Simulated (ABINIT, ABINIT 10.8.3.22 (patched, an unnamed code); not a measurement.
# A GW chain in ABINIT: Ca2Si (Fm-3m)

Aim: the G0W0 gap of Ca2Si (Fm-3m) on LDA, step by step.

Program: ABINIT 10.8.3.22 (patched build). Level of theory: LDA and many-body steps on it, plane waves. Results are calculated unless marked as measured.

This is a report of a sequence of runs, with most program output left out.

## 1. The structure

The structure is cubic, space group Fm-3m (No. 225). Conventional cell: a = 7.170 Å, b = 7.170 Å, c = 7.170 Å, α = 90.00°, β = 90.00°, γ = 90.00°. Ca has 4 Si at 3.10 Å nearest. Si has 8 Ca at 3.10 Å nearest. Farther neighbours are not listed.

As a file:

```cif
data_structure
_symmetry_space_group_name_H-M 'P 1'
_symmetry_Int_Tables_number 1
_cell_length_a 5.0703
_cell_length_b 5.0703
_cell_length_c 5.0703
_cell_angle_alpha 60.000
_cell_angle_beta 60.000
_cell_angle_gamma 60.000
_cell_volume 92.17
loop_
_atom_site_label
_atom_site_type_symbol
_atom_site_fract_x
_atom_site_fract_y
_atom_site_fract_z
_atom_site_occupancy
Ca1 Ca 0.75000 0.75000 0.75000 1
Ca2 Ca 0.25000 0.25000 0.25000 1
Si3 Si 0.00000 0.00000 0.00000 1
```

The cell and positions are those that the Materials Project relaxed with its own functionals (PBE, PBE+U or r2SCAN), kept fixed.

## 2. Ground state

This step: ABINIT 10.8.3.22 (patched build); DFT, LDA, plane waves, norm-conserving pseudopotentials.

The ground-state density comes first.

The input, run.abi:

```
acell 3*1.0 Angstrom
rprim 
  -0.000000000000 3.585232820000 3.585232820000
  3.585232820000 -0.000000000000 3.585232820000
  3.585232820000 3.585232820000 -0.000000000000
ntypat 2
znucl 20 14
natom 3
typat 1 1 2
xred 
  0.750000000000 0.750000000000 0.750000000000
  0.250000000000 0.250000000000 0.250000000000
  0.000000000000 0.000000000000 0.000000000000
pp_dirpath "pseudos"
pseudos "Ca.upf, Si.upf"
ecut 30
ngkpt 6 6 6
nshiftk 1
shiftk 0 0 0
kptopt 1
chksymbreak 0
nband 17
occopt 1
tolvrs 1e-10
nstep 60
prtwf 0
optforces 0
optstress 0
indata_prefix "in"
outdata_prefix "out"
tmpdata_prefix "tmp"
```

Run with:

```sh
abinit run.abi > log
```

The job ended after 47 s (1 MPI rank of Arm Neoverse V2, shared host; peak memory 0.1 GiB).

This step gave:

| Item | Value |
| --- | --- |
| total energy | -2222.1438 eV |
| gap | 0.5089 eV |
| k of the valence top | 0.5, 0.5, 0 |
| k of the conduction bottom | 0.5, 0.5, 0 |
| least direct gap | 0.5089 eV |

The gap is direct, at (0.500, 0.500, 0.000).

## 3. Empty states on the mesh, 2×2×2 mesh, 61 bands

The sums over transitions need many empty states on a uniform mesh; this step solves for them.

Edit run.abi of step 2 so:

```diff
@@ -16,3 +16,3 @@
 ecut 30
-ngkpt 6 6 6
+ngkpt 2 2 2
 nshiftk 1
@@ -21,9 +21,10 @@
 chksymbreak 0
-nband 17
-occopt 1
-tolvrs 1e-10
+iscf -2
+irdden 1
+istwfk *1
+nband 61
+nbdbuf 4
+tolwfr 1e-09
 nstep 60
-prtwf 0
-optforces 0
-optstress 0
+prtvol 0
 indata_prefix "in"
```

Run with:

```sh
abinit run.abi > log
```

The job ended after 20 s (1 MPI rank; peak memory 0.08 GiB).

This step gave:

| Item | Value |
| --- | --- |
| gap | 0.5089 eV |
| k of the valence top | 0.5, 0.5, 0 |
| k of the conduction bottom | 0.5, 0.5, 0 |
| least direct gap | 0.5089 eV |
| k points computed | 3 |
| lowest point of the top converged band, above the valence top | 26.07 eV |

On this mesh the gap is 0.509 eV.

## 4. Screening, 2×2×2 mesh, 57 bands, screening to 98 eV

The RPA dielectric matrix is built and inverted for each q.

This step: RPA screening on LDA, plane waves, norm-conserving pseudopotentials.

Edit run.abi of step 3 so:

```diff
@@ -21,10 +21,11 @@
 chksymbreak 0
-iscf -2
-irdden 1
 istwfk *1
-nband 61
-nbdbuf 4
-tolwfr 1e-09
-nstep 60
-prtvol 0
+occopt 1
+irdwfk 1
+optdriver 3
+nband 57
+ecuteps 3.6
+inclvkb 2
+awtr 1
+symchi 1
 indata_prefix "in"
```

Run with:

```sh
abinit run.abi > log
```

Elapsed: 7.4 s, on 1 MPI rank; peak memory 0.19 GiB.

This step gave:

| Property | Result |
| --- | --- |
| ε∞ with local fields, on this mesh, along the program's q direction | 68.20 |
| the same without local fields | 90.41 |
| plasma frequency | 18.95 eV |
| plane waves in the screening matrix | 181 |

Local fields lower ε∞ by 25 %. On a Γ-centred mesh this coarse the value itself is usually too large, while a short band sum pulls it down.

## 5. Self-energy, 2×2×2 mesh, 57 bands, screening to 98 eV

The self-energy is evaluated for the states that the input lists, and the levels follow from it, in one-shot runs by the linearised quasiparticle equation.

This step: G0W0 on LDA, plane waves, norm-conserving pseudopotentials.

Edit run.abi of step 4 so:

```diff
@@ -24,8 +24,17 @@
 irdwfk 1
-optdriver 3
+optdriver 4
 nband 57
+gwcalctyp 0
+ecutsigx 30
+symsigma 1
+nkptgw 2
+kptgw 
+  0.5000000000 0.5000000000 0.0000000000
+  0.0000000000 0.0000000000 0.0000000000
+bdgw 
+  11 14
+  10 15
 ecuteps 3.6
-inclvkb 2
-awtr 1
-symchi 1
+irdscr 1
+ppmodel 1
 indata_prefix "in"
```

Run with:

```sh
abinit run.abi > log
```

Elapsed: 5.3 s, on 1 MPI rank; peak memory 0.2 GiB.

Numbers from this step:

```
G0W0 gap on the points computed              : 1.044 eV
starting gap on the mesh                     : 0.5089 eV
k of the valence top                         : 0.5, 0.5, 0
k of the conduction bottom                   : 0.5, 0.5, 0
Z at the valence top                         : 0.754
Z at the conduction bottom                   : 0.774
least direct G0W0 gap on the computed points : 1.044 eV
```

The gap on the mesh goes from 0.51 eV to 1.04 eV, a correction of +0.54 eV.

Limits: finite bands, cutoff and mesh; coarse k mesh. v1 is the top filled band, c1 the lowest empty one. Levels before and after the correction, in eV, zero at the valence-band top of each column:

```
           conduction bottom  valence top
Kohn-Sham               0.51         0.00
     G0W0               1.04         0.00
```

```
                       level  energy (eV)
Kohn-Sham  (0.5 0.5 0) v2-v1        0.000
Kohn-Sham     (0.5 0.5 0) c1        0.509
Kohn-Sham     (0.5 0.5 0) c2        1.565
     G0W0  (0.5 0.5 0) v2-v1        0.000
     G0W0     (0.5 0.5 0) c1        1.044
     G0W0     (0.5 0.5 0) c2        2.651
```

## 6. Where the time went

Times are wall times on 1 MPI rank of Arm Neoverse V2, shared host, good to a factor of about two.

```
                    step   time  share  memory (GiB)
            ground state   47 s   59 %           0.1
empty states on the mesh   20 s   25 %          0.08
               screening  7.4 s    9 %          0.19
             self-energy  5.3 s    7 %           0.2
```

## 7. What came out

```json
{
  "LDA gap": "0.51 eV, direct",
  "G0W0 gap on the mesh": "1.04 eV",
  "GW settings": "2×2×2 mesh, 57 bands, screening to 98 eV, Godby-Needs plasmon pole",
  "known limits": "not at the basis limit; mesh may overstate the screening; coarse k mesh"
}
```

What this shows: G0W0 moves the gap on the mesh from 0.51 eV to 1.04 eV (+0.54 eV), with Z of 0.75 and 0.77 at the edges. Local fields lower the RPA ε∞ on this mesh from 90.41 to 68.20; a Γ-centred mesh this coarse tends to raise both, most where the direct gap is narrow, while a short band sum lowers them. Only 2 of the mesh's irreducible points were corrected, so a valley elsewhere could overtake. The dearest step here is «ground state». Bands and cutoff are finite, so the gap is not at the basis limit. The miss can reach some tenths of an eV and take either sign; the mesh is an error of its own. In the G0W0 run levels were corrected at 2 k points alone, so a gap called «on the mesh» is the least over those, and an edge elsewhere would be missed. The 2×2×2 mesh is coarse for this cell, which bears on the long-range parts of exchange and screening. The RPA ε∞ on this mesh reaches over 25; with a narrow direct gap a coarse mesh can overstate it, and the correction is then too small.

[Paths, hosts, dates, memory and timing lines, banners, echoed tables and standing remarks are left out of the program output.]

[Logs are printed without paths, hosts, clocks, repeated set-up lines and the standing remarks that a program may print on its own settings, such as how far it seeks lower states.]

[Runs of the session that timed out or met a known fault of the program may be left out.]

[Hosts, paths, dates, database ids (printed as entryN), source tags and the programs' standing remarks are cut or masked in the printed files.]

[G0W0 gaps are taken among the corrected bands and points alone; a level outside them can change the order at an edge.]

[Where the unnamed code stands beside ABINIT at settings called matched, ABINIT's density can come from a denser mesh and the files from another edition; pairs whose starting gaps differed by over 0.03 eV were left out, so agreement reads better than it is.]
